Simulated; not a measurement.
**CrSBr: checking a spin model with pencil and paper**

Given the computed couplings of CrSBr, work out by hand what they imply, and check the program's own numbers.

Calculated with an electronic-structure code; PBEsol with U = 3.5 eV on Cr d; plane-wave spin-polarised DFT, collinear, default PAW files, exchange couplings from one run's states.

In doubt: couplings from runs with rigid moments are approximate, which bears on exchange couplings and what follows from them.

## Step 1: The structure

The structure is orthorhombic, space group Pmmn (No. 59). The conventional cell has a = 3.540 Å, b = 4.755 Å, c = 8.394 Å, α = 90.00°, β = 90.00°, γ = 90.00°. Nearest to Cr lie 4 S at 2.39 to 2.42 Å and 2 Br at 2.51 Å. Nearest to S lie 4 Cr at 2.39 to 2.42 Å. Nearest to Br lie 2 Cr at 2.51 Å. Farther neighbours and most contacts between anions are not listed.

## Step 2: The couplings

Contents of input.yaml:

```yaml
crystal:
  lattice:
    - [3.54045614, 0.0, 0.0]
    - [0.0, 4.75547185, 0.0]
    - [0.0, 0.0, 8.39404235]
  atoms:
    - { symbol: Cr, position: [0.5, 0.0, 0.8787434], spin: 2.9 }
    - { symbol: Cr, position: [0.0, 0.5, 0.1212566], spin: 2.9 }
    - { symbol: S, position: [0.5, 0.5, 0.92950143] }
    - { symbol: S, position: [0.0, 0.0, 0.07049857] }
    - { symbol: Br, position: [0.0, 0.0, 0.66595786] }
    - { symbol: Br, position: [0.5, 0.5, 0.33404214] }
magnetization:
  spin_polarized: true
kpoints:
  mp_grid: { grid: [8, 6, 4] }
  band_path:
    path:
      - [0.0, 0.0, 0.0]
      - [0.5, 0.0, 0.0]
      - [0.5, 0.5, 0.0]
      - [0.0, 0.5, 0.0]
      - [0.0, 0.0, 0.0]
      - [0.0, 0.0, 0.5]
      - [0.5, 0.0, 0.5]
    npoints: 11
hamiltonian:
  xc: pbesol
  hubbard:
    sites: [{ species: Cr, l: d, u_eff: 3.5, starting_ns: occupation_matrices }]
    projectors: ortho-atomic
scf:
  occupations: { method: fermi_dirac, width: 0.1 }
  lower_state_search: "off"
output:
  write_bands: true
  eigenstates:
    nscf_kmesh: { grid: [8, 6, 4] }
    top_band: c54
    exchange_couplings: { magnetic: [{ species: Cr }] }
checkpoint:
  read: ground.run
```

Run with:

```console
> dft run input.yaml --threads 8 --pin off --max-ram 15360MiB --backend cpu --events-out ev --progress --plain --runs-dir out
```

Numbers of over 12 decimals in the logs are rounded to 6 here.

What it wrote:

```text
[...]
k-point 0 ↑: bands = [... 23 lower, 2.8885, 3.3730, 3.7136, 4.3311, 4.5884, 4.8507, 5.0691, 5.7028, ... 6 higher]
  k-point 1 ↑: bands = [... 23 lower, 3.0366, 3.4166, 3.6225, 4.1542, 4.6993, 4.7993, 5.0253, 5.5967, ... 6 higher]
  k-point 2 ↑: bands = [... 23 lower, 3.2046, 3.4620, 3.5384, 3.9231, 4.7462, 4.8651, 4.9167, 5.5461, ... 6 higher]
  k-point 59 ↓: bands = [... 23 lower, 3.8019, 8.4057, 8.4057, 8.8108, 8.8108, 9.0730, 9.0730, 9.5790, ... 6 higher]
Occupation matrices written to <dir>
[key lines of the parts left out:]
SCF converged after 12 iterations
Magnetization: 6.0010 μB (30.0005 up, 23.9995 down)
Free energy (F): -13941.355768 eV
Fermi energy:    5.269368 eV
```

The job ended after 2.1 min (8 threads of Arm Neoverse V2, shared host; peak memory 2.3 GiB).

This run about the ferromagnetic state, at constrained moments, gave the couplings below. The convention is E = −Σ J_ij e_i·e_j over ordered pairs of unit vectors, so every pair counts twice and J > 0 favours parallel moments. The Cr atoms that carry the moments see the same couplings, so one of them stands for all; s is +1 for neighbours whose moment is parallel in this state and −1 for opposed ones.

```csv
distance (Å),neighbours z,s,J (meV)
3.54,2,+1,8.59
3.60,4,+1,7.87
4.76,2,+1,2.8
```

Shells beyond 4.76 Å are left out: from this cut on the running sum stays, over the next shells, within 2.5 % of the sum out to 11.9 Å, so closeness to the program's value is partly built in; the exercise shows the formula.

## Step 3: Mean-field temperature

Replace the neighbours of one spin by their thermal mean, ⟨e_j⟩ = s_j m ẑ. Since each pair enters the energy twice, the spin feels E = −h e_z with h = 2 J₀ m and J₀ = Σ z s J. A classical unit vector in this field has m = L(h/k_BT), and the Langevin function starts as L(x) ≈ x/3. A solution with m ≠ 0 first appears where 2 J₀/(3 k_BT) = 1.

| distance (Å) | z × s × J | term (meV) | running J₀ (meV) | 2 J₀/3k_B (K) |
| --- | --- | --- | --- | --- |
| 3.54 | 2 × (+1) × (8.59) | 17.2 | 17.2 | 133 |
| 3.60 | 4 × (+1) × (7.87) | 31.5 | 48.7 | 376 |
| 4.76 | 2 × (+1) × (2.8) | 5.6 | 54.3 | 420 |

With k_B = 0.08617 meV/K: T = 2 × 54.26 / (3 × 0.08617) = 420 K. The program, summing all shells, gives 417 K.

## Step 4: Energies of other orders

The energy of a collinear order is −Σ z s J a spin, with the signs s of that order. Summed by program over every pair out to 11.9 Å, against the free energies of self-consistent runs at a smearing of 0.1 eV (meV a magnetic atom, above «ferro ++»; q in fractions of the reciprocal vectors of the smallest cell):

| typed order | from the couplings | self-consistent | largest moment (μB) |
| --- | --- | --- | --- |
| antiferro q=(0,1/2,0) +−+− | 43.6 | 41.5 | 2.94 |
| antiferro q=(1/2,0,0) +−+− | 66.9 | 64.6 | 2.89 |
| antiferro +− | 67.2 | 65.8 | 2.90 |
| antiferro q=(1/2,1/2,0) +−+− | 79.3 | 72.8 | 2.90 |

## Step 5: Outcome

```
J₀ from the table                     : 54.3 meV
mean-field temperature by hand        : 420 K
mean-field temperature of the program : 417 K
```

The table gives J₀ = 54.3 meV and a mean-field temperature of 420 K, 0.71 % from the program's value. Summed by distance, the neighbours at 3.60 Å support the order most, with 31.5 meV. The couplings miss the energies of the other orders by up to 9 %; leaving out the last 1 Å of pairs moves the sums by under 0.01 meV. Couplings as large as those listed do not join the spins in all three directions, so the real order hangs on weaker ones, and an isotropic model of layers or chains alone would not order above 0 K. Fluctuations lower the estimate: 179 K by Tyablikov, against 417 K in mean field. The measured 132 K (Neel temperature, A-type AFM order; “Spin waves and magnetic exchange Hamiltonian in CrSBr” (2022, arxiv:2204.12461)) is not set against the computed temperatures: the state computed is of another kind than the measured one, or its couplings lead away from it.

What this leaves open: In sibling runs with other settings (the kind of rotation, the Hubbard U, the functional and Hund's J; 2 of 7 at rigid moments) the mean-field temperature, where this order stays the lowest by its couplings, runs from 301 to 418 K. This exercise is set only for crystals whose listed pairs give the program's mean-field value within 4 %, so that agreement is no test of the method. Temperatures are for classical spins of fixed length. The cell is a computed entry of a database, at its computed volume; whether it is the phase that this substance takes at low temperature was not checked, so the results belong to this structure alone. Left out of this account: 10 Monte Carlo runs that failed a check (kept pairs that miss the full mean field or do not join the spins in all directions, a cold end out of equilibrium, or a doubtful anisotropy). The program's own search for lower states was off in the run that this rests on.

[Logs and program files are shortened in this print: banners, set-up blocks, solver, clock and traceback lines can be left out without a mark of their own.]

[Logs are printed without paths, hosts, clocks, repeated set-up lines and the standing remarks that a program may print on its own settings, such as how far it seeks lower states.]

[Hosts, paths, dates, database ids (printed as entryN), source tags and the programs' standing remarks are cut or masked in the printed files.]

[Where a cell is said to come from a database of computed structures, the database is the Materials Project.]
